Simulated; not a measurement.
## FeS2 (Pa-3): the PBE gap against the k mesh of the density

How far can the k mesh of the density be lowered for the gap of FeS2 (Pa-3)?

Main program and level: unnamed code; DFT, PBE, plane waves, PAW.

**1. Set-up**

It takes space group Pa-3 (No. 205, cubic). Conventional cell: a = 5.418 Å, b = 5.418 Å, c = 5.418 Å, α = 90.00°, β = 90.00°, γ = 90.00°. Nearest to Fe lie 6 S at 2.26 Å. Nearest to S lie 1 S at 2.16 Å and 3 Fe at 2.26 Å. Farther neighbours and most contacts between anions are not listed.

The cell and positions come from the Crystallography Open Database and are kept as given unless a step says otherwise. The default PAW set here is soft_2. Its files were made with PBE.

**2. k mesh of the density: 2×2×2**

The input, input.yaml:

```yaml
crystal:
  lattice:
    - [5.4178, 0.0, 0.0]
    - [0.0, 5.4178, 0.0]
    - [0.0, 0.0, 5.4178]
  atoms:
    - { symbol: Fe, position: [0.0, 0.0, 0.0] }
    - { symbol: Fe, position: [0.5, 0.0, 0.5] }
    - { symbol: Fe, position: [0.5, 0.5, 0.0] }
    - { symbol: Fe, position: [0.0, 0.5, 0.5] }
    - { symbol: S, position: [0.38482, 0.38482, 0.38482] }
    - { symbol: S, position: [0.11518, 0.61518, 0.88482] }
    - { symbol: S, position: [0.88482, 0.11518, 0.61518] }
    - { symbol: S, position: [0.61518, 0.88482, 0.11518] }
    - { symbol: S, position: [0.61518, 0.61518, 0.61518] }
    - { symbol: S, position: [0.88482, 0.38482, 0.11518] }
    - { symbol: S, position: [0.11518, 0.88482, 0.38482] }
    - { symbol: S, position: [0.38482, 0.11518, 0.88482] }
kpoints:
  mp_grid: { grid: [2, 2, 2] }
  band_path:
    path:
      - [0.0, 0.0, 0.0]
      - [0.0, 0.5, 0.0]
      - [0.5, 0.5, 0.0]
      - [0.5, 0.5, 0.5]
      - [0.5, 0.0, 0.0]
      - [0.0, 0.45, 0.0]
    npoints: 1
hamiltonian:
  xc: pbe
scf:
  occupations: { method: fixed }
  n_extra_bands: 8
output:
  eigenvalues: true
```

Started as:

```
$ dft run input.yaml --threads 3 --pin off --max-ram 92160MiB --backend cuda --events-out ev --progress --plain --runs-dir out --devices 1 --max-vram 13GiB
```

Numbers of over 12 decimals in the logs are rounded to 6 here.

Output:

```text
scf.n_extra_bands = 8 over 56 filled bands (N_el = 112.0): the run solves 64 bands
GPUs: using 1 of 1 available (devices: 1).
Engine: dft, x86_64-unknown-linux-gnu
Pseudopotentials: kind: paw
Pseudopotential: Fe, paw, valence charge 16, recommended cutoff 420 eV (normal), Fe.paw
Pseudopotential: S, paw, valence charge 6, recommended cutoff 420 eV (normal), S.paw
Functional definition: PBE
  parameter kappa = 0.804
  parameter beta = 0.066725
  exchange = pbe_x(kappa = kappa, mu = beta*pi^2/3)
  correlation = pbe_c(beta = beta)
concurrent solve slots: 2 of 3 are kept, ahead of what memory takes: no pass of the eigensolver takes more rounds on 2
device memory: the entry about to start is reckoned to put 3.0 GiB on a device that reports 43.3 GiB free (of which the cap on the GPU budget leaves the run 13.0 GiB)
GPU FFT provider: cuFFT
GPU libraries: cuBLAS 13.8.2, cuFFT 12.4.0, cuSOLVER 12.3.4
Crystal: 12 atoms, lattice volume = 159.026 Å³
Basis set: ecut = 420 eV, 3071 PW (Γ)
Bands: 64, of which v1, the nominal top of the filled ones, is band 56 counted from 1 (55 counted from 0)
Symmetry: 24 space group operations
Space group: Pa-3 (ITA 205), of the structure as read, at distance tolerance 5.4e-5 Å
k-points: 4 of 8
Non-local potential: Fe, projectors of the file, l = 0: 3, l = 1: 2, l = 2: 3, l = 3: 1
Non-local potential: S, projectors of the file, l = 0: 2, l = 1: 2, l = 2: 2
PAW form: soft (Blöchl's): semilocal exchange-correlation on the pseudo side does not see the compensation charge
PAW one-centre angular grid: Fe, 590 points (default); XC on 64 Gauss nodes
PAW one-centre angular grid: S, 110 points (default); XC on 64 Gauss nodes
Initial density: superposition of atomic densities (neutral atoms: chi_scale 0, normalization atom), corrected by the library's trained network
Initial wavefunctions: pseudopotential atomic-orbital guess
GPU buffer pool allocated for 64000 grid points (all kernels)
GPU transforms: local potential and band sums: pruned to the plane-wave sphere, on 40×40×40
Functional: x = pbe(κ = 0.804, μ = 0.219515), c = pbe(β = 0.066725)
SCF iter   1: F=—  HF=-25144.605595 eV  |F-HF|=—  |Δ(HF+E_count)|=         —  Δρ=4.07e-3  dr2=8.49e-3  ethr=1.77e-3  ⟨swp⟩=4.8  Hψ=830  notcnv=0  defer=13
preconditioner: auto → Resta (q_TF=auto, 2.573 Å⁻¹)  ε∞=14.7  [insulator: Δε(μ)=0.626 eV  Ē_g=7.114 eV  n_scr=32 (ndim 8)  ℏωp=26.3 eV  f_vac=0.000  ε∞_Penn≈14.7]
SCF iter   2: F=—  HF=-25144.600930 eV  |F-HF|=—  |Δ(HF+E_count)|=   4.67e-3  Δρ=2.28e-3  dr2=3.00e-3  ethr=7.58e-6  ⟨swp⟩=2.0  Hψ=474  notcnv=0  defer=18
SCF iter   3: F=—  HF=-25144.602808 eV  |F-HF|=—  |Δ(HF+E_count)|=   1.88e-3  Δρ=2.44e-3  dr2=8.66e-3  ethr=2.67e-6  ⟨swp⟩=2.2  Hψ=469  notcnv=0  defer=18  recentre
SCF iter   4: F=—  HF=-25144.602118 eV  |F-HF|=—  |Δ(HF+E_count)|=   6.89e-4  Δρ=4.55e-4  dr2=2.26e-4  ethr=2.67e-6  ⟨swp⟩=2.2  Hψ=355  notcnv=0  defer=18
SCF iter   5: F=—  HF=-25144.601620 eV  |F-HF|=—  |Δ(HF+E_count)|=   4.99e-4  Δρ=1.22e-4  dr2=1.65e-5  ethr=2.02e-7  ⟨swp⟩=2.0  Hψ=328  notcnv=0  defer=14
SCF iter   6: F=—  HF=-25144.602343 eV  |F-HF|=—  |Δ(HF+E_count)|=   7.24e-4  Δρ=5.58e-5  dr2=2.84e-6  ethr=1.47e-8  ⟨swp⟩=2.0  Hψ=403  notcnv=0  defer=12
SCF iter   7: F=-25144.602343 eV  HF=-25144.602343 eV  |F-HF|=5.14e-9  |Δ(HF+E_count)|=   2.20e-8  Δρ=7.60e-6  dr2=5.64e-8  ethr=8.93e-11  ⟨swp⟩=7.0  Hψ=948  notcnv=0
SCF 1 converged in 7 iterations: F = -25144.602343 eV  dr2 = 5.64e-8
[...]
device memory: the entry about to start is reckoned to put 3.2 GiB on a device that reports 43.2 GiB free (of which the cap on the GPU budget leaves the run 13.0 GiB)
NSCF: frozen V_eff on 6 k-points
SCF converged after 7 iterations
Free energy (F): -25144.602343 eV
Harris-Foulkes:  -25144.602343 eV  (|F-HF|=5.14e-9)
Internal energy: -25144.602343 eV  (E = F + TS)
E sigma→0 (E₀):  -25144.602343 eV
Fermi energy:    12.699682 eV
--- Per-component energies (eV) ---
  E_band       = -928.299530
  E_kinetic    = 2290.841189
  E_local      = -11956.530006  (includes V_loc(G=0)·N_el)
  E_nonlocal   = 1083.263305
  E_hartree    = 5098.822034
  E_xc         = -1260.019232
  E_vxc        = -1323.571039  (∫ρ·V_xc dr)
  E_paw        = -10258.182999  (= ΣΔE_a)
  E_vpaw       = -1219.925780  (= ΣTr[D̂ρ^β])
  E_aug_tail   = 0.003463  (compensation charges beyond the density's cutoff)
  E_ewald      = -10142.800096
  E_smearing   = -0.000000  (= −TS)
  E_closure    = 0.000000  (closes the sum)
  Σ components = -25144.602343   (vs F -25144.602343, Δ=0.00e0)
--- Band table (eV) ---
  k-point 0: bands = [... 52 lower, 12.4056, 12.4056, 12.4056, 12.6711, 13.3076, 14.2632, 14.2632, 14.2632, ... 4 higher]
  k-point 1: bands = [... 52 lower, 12.5705, 12.5705, 12.6997, 12.6997, 14.2696, 14.2696, 14.4372, 14.4372, ... 4 higher]
  k-point 2: bands = [... 52 lower, 12.5880, 12.5880, 12.5880, 12.5880, 14.5678, 14.5678, 14.5678, 14.5678, ... 4 higher]
  k-point 3: bands = [... 52 lower, 12.3683, 12.3683, 12.3683, 12.3683, 14.1628, 14.1628, 14.1628, 14.1628, ... 4 higher]
```

Run time: 9.1 s. Hardware: 1 × NVIDIA H100 80GB HBM3 (shared by 6 runs) with 3 threads of AMD EPYC 7R13 (Zen 3), shared host; peak memory 0.9 GiB; 6.2 s of CPU time.

Reading the cycles: dr2 is the Hartree energy of the density residual (eV), the measure of convergence; HF is the Harris–Foulkes estimate of the energy, which meets the free energy F at convergence.

Numbers from this step:

* gap: 0.5946 eV
* valence top at: k = (0.000, 0.450, 0.000)
* conduction bottom at: Γ
* least direct gap: 0.6364 eV

The gap is indirect, with the least direct gap 0.04 eV higher.

**3. k mesh of the density: 4×4×4 (the default)**

input.yaml, the sections that differ from step 2:

```yaml
kpoints:
  mp_grid: { grid: [4, 4, 4] }
  band_path:
    path:
      - [[0.0, 0.0, 0.0], [0.0, 0.5, 0.0], [0.5, 0.5, 0.0], [0.0, 0.0, 0.0], [0.5, 0.5, 0.5], [0.0, 0.5, 0.0]]
      - [[0.5, 0.5, 0.5], [0.5, 0.5, 0.0], [0.5, 0.0, 0.0]]
    npoints: 10
scf:
  occupations: { method: fermi_dirac, width: 0.02 }
  n_extra_bands: 8
output:
  eigenvalues: true
  write_density: true
  write_potential: true
  elf: true
  volumetric_format: npy
# crystal, hamiltonian: as in step 2
```

Output:

```text
[...]
GPUs: using 1 of 1 available (devices: 1).
[...]
GPU FFT provider: cuFFT
GPU libraries: cuBLAS 13.8.2, cuFFT 12.4.0, cuSOLVER 12.3.4
Crystal: 12 atoms, lattice volume = 159.026 Å³
Basis set: ecut = 420 eV, 3071 PW (Γ)
Bands: 64, of which v1, the nominal top of the filled ones, is band 56 counted from 1 (55 counted from 0)
Symmetry: 24 space group operations
[...]
k-points: 11 of 64
[...]
--- Band table (eV; the first three rows and the last of 11) ---
  k-point 0: bands = [... 52 lower, 12.4090, 12.4090, 12.4090, 12.6738, 13.3091, 14.2667, 14.2667, 14.2667, ... 4 higher]
  k-point 1: bands = [... 52 lower, 12.4047, 12.4889, 12.5670, 12.6996, 13.8442, 14.1519, 14.2912, 14.4166, ... 4 higher]
  k-point 2: bands = [... 52 lower, 12.5728, 12.5728, 12.7026, 12.7026, 14.2724, 14.2724, 14.4401, 14.4401, ... 4 higher]
  k-point 10: bands = [... 52 lower, 12.3706, 12.3706, 12.3706, 12.3706, 14.1663, 14.1663, 14.1663, 14.1663, ... 4 higher]
[key lines of the parts left out:]
SCF converged after 7 iterations
Free energy (F): -25144.681812 eV
Fermi energy:    13.040621 eV
```

It took 5.7 s on 1 × NVIDIA H100 80GB HBM3 (shared by 6 runs) with 3 threads; peak memory 0.91 GiB; 11 s of CPU time.

Numbers from this step:

| Item | Value |
| --- | --- |
| gap | 0.5933 eV |
| valence top at | k = (0.000, 0.450, 0.000) |
| conduction bottom at | Γ |
| least direct gap | 0.6353 eV |

The gap is 0.593 eV, −0.001 eV from the run before at this level.

**4. k mesh of the density: 6×6×6**

input.yaml, the sections that differ from step 3:

```yaml
kpoints:
  mp_grid: { grid: [6, 6, 6] }
  band_path:
    path:
      - [0.0, 0.0, 0.0]
      - [0.0, 0.5, 0.0]
      - [0.5, 0.5, 0.0]
      - [0.5, 0.5, 0.5]
      - [0.5, 0.0, 0.0]
      - [0.0, 0.45, 0.0]
    npoints: 1
scf:
  occupations: { method: fixed }
  n_extra_bands: 8
# crystal, hamiltonian, output: as in step 3
```

Output:

```text
[...]
GPUs: using 1 of 1 available (devices: 1).
[...]
GPU FFT provider: cuFFT
GPU libraries: cuBLAS 13.8.2, cuFFT 12.4.0, cuSOLVER 12.3.4
Crystal: 12 atoms, lattice volume = 159.026 Å³
Basis set: ecut = 420 eV, 3071 PW (Γ)
Bands: 64, of which v1, the nominal top of the filled ones, is band 56 counted from 1 (55 counted from 0)
Symmetry: 24 space group operations
[...]
k-points: 24 of 216
[...]
--- Band table (eV; the first three rows and the last of 24) ---
  k-point 0: bands = [... 52 lower, 12.4087, 12.4087, 12.4087, 12.6736, 13.3092, 14.2663, 14.2663, 14.2663, ... 4 higher]
  k-point 1: bands = [... 52 lower, 12.4050, 12.4406, 12.4778, 12.6885, 13.5931, 14.2059, 14.2628, 14.3224, ... 4 higher]
  k-point 2: bands = [... 52 lower, 12.4103, 12.5599, 12.6599, 12.6964, 14.0880, 14.1150, 14.3670, 14.5799, ... 4 higher]
  k-point 23: bands = [... 52 lower, 12.3704, 12.3704, 12.3704, 12.3704, 14.1660, 14.1660, 14.1660, 14.1660, ... 4 higher]
[key lines of the parts left out:]
SCF converged after 8 iterations
Free energy (F): -25144.683115 eV
Fermi energy:    12.711789 eV
```

Wall time 15 s (1 × NVIDIA H100 80GB HBM3 (shared by 6 runs) with 3 threads); peak memory 0.95 GiB.

This step gave:

```
gap                  : 0.5936 eV
valence top at       : k = (0.000, 0.450, 0.000)
conduction bottom at : Γ
least direct gap     : 0.6355 eV
```

The gap is 0.594 eV, as in the run before at this level.

**5. The series**

Differences are against the last row; a negative gap means that bands overlap, and a run with a band path holds that path's time. Times are wall times on 1 × NVIDIA H100 80GB HBM3 (shared by 6 runs) with 3 threads of AMD EPYC 7R13 (Zen 3), shared host, good to a factor of about two.

```tsv
k mesh of the density	gap (eV)	direct gap (eV)	gap error (eV)	energy error (meV/atom)	irreducible k	time
2×2×2	0.595	0.636	+0.001	+6.7	4	9.1 s
4×4×4	0.593	0.635	−0.0003	+0.1	11	5.7 s
6×6×6	0.594	0.636	+0.000	+0.0	24	15 s
```

**6. What came out**

| Quantity | Value |
| --- | --- |
| 2×2×2 | 0.595 eV |
| 4×4×4 | 0.593 eV |
| 6×6×6 | 0.594 eV |

In words: The gap holds to 0.02 eV from 2×2×2 on, the cheapest setting tried. At 2×2×2 the gap is off by +0.001 eV and the energy by +7 meV/atom. The gap is read over the mesh and added points near the edges, so meshes differ mainly through the density and, for a hybrid, the exchange operator. The runs have no spin polarisation. For a closed low-spin shell that is the natural state; where a d or f shell is open it is a constraint, and the gap is then not the crystal's own.

[Paths, hosts, dates, memory and timing lines, banners, echoed tables and standing remarks are left out of the program output.]

[Logs are printed without paths, hosts, clocks, repeated set-up lines and the standing remarks that a program may print on its own settings, such as how far it seeks lower states.]

[Runs of the session that timed out or met a known fault of the program may be left out.]

[Cells called generated may have been cut or substituted from an entry of the Crystallography Open Database or the Materials Project.]

[Hosts, paths, dates, database ids (printed as entryN), source tags and the programs' standing remarks are cut or masked in the printed files.]
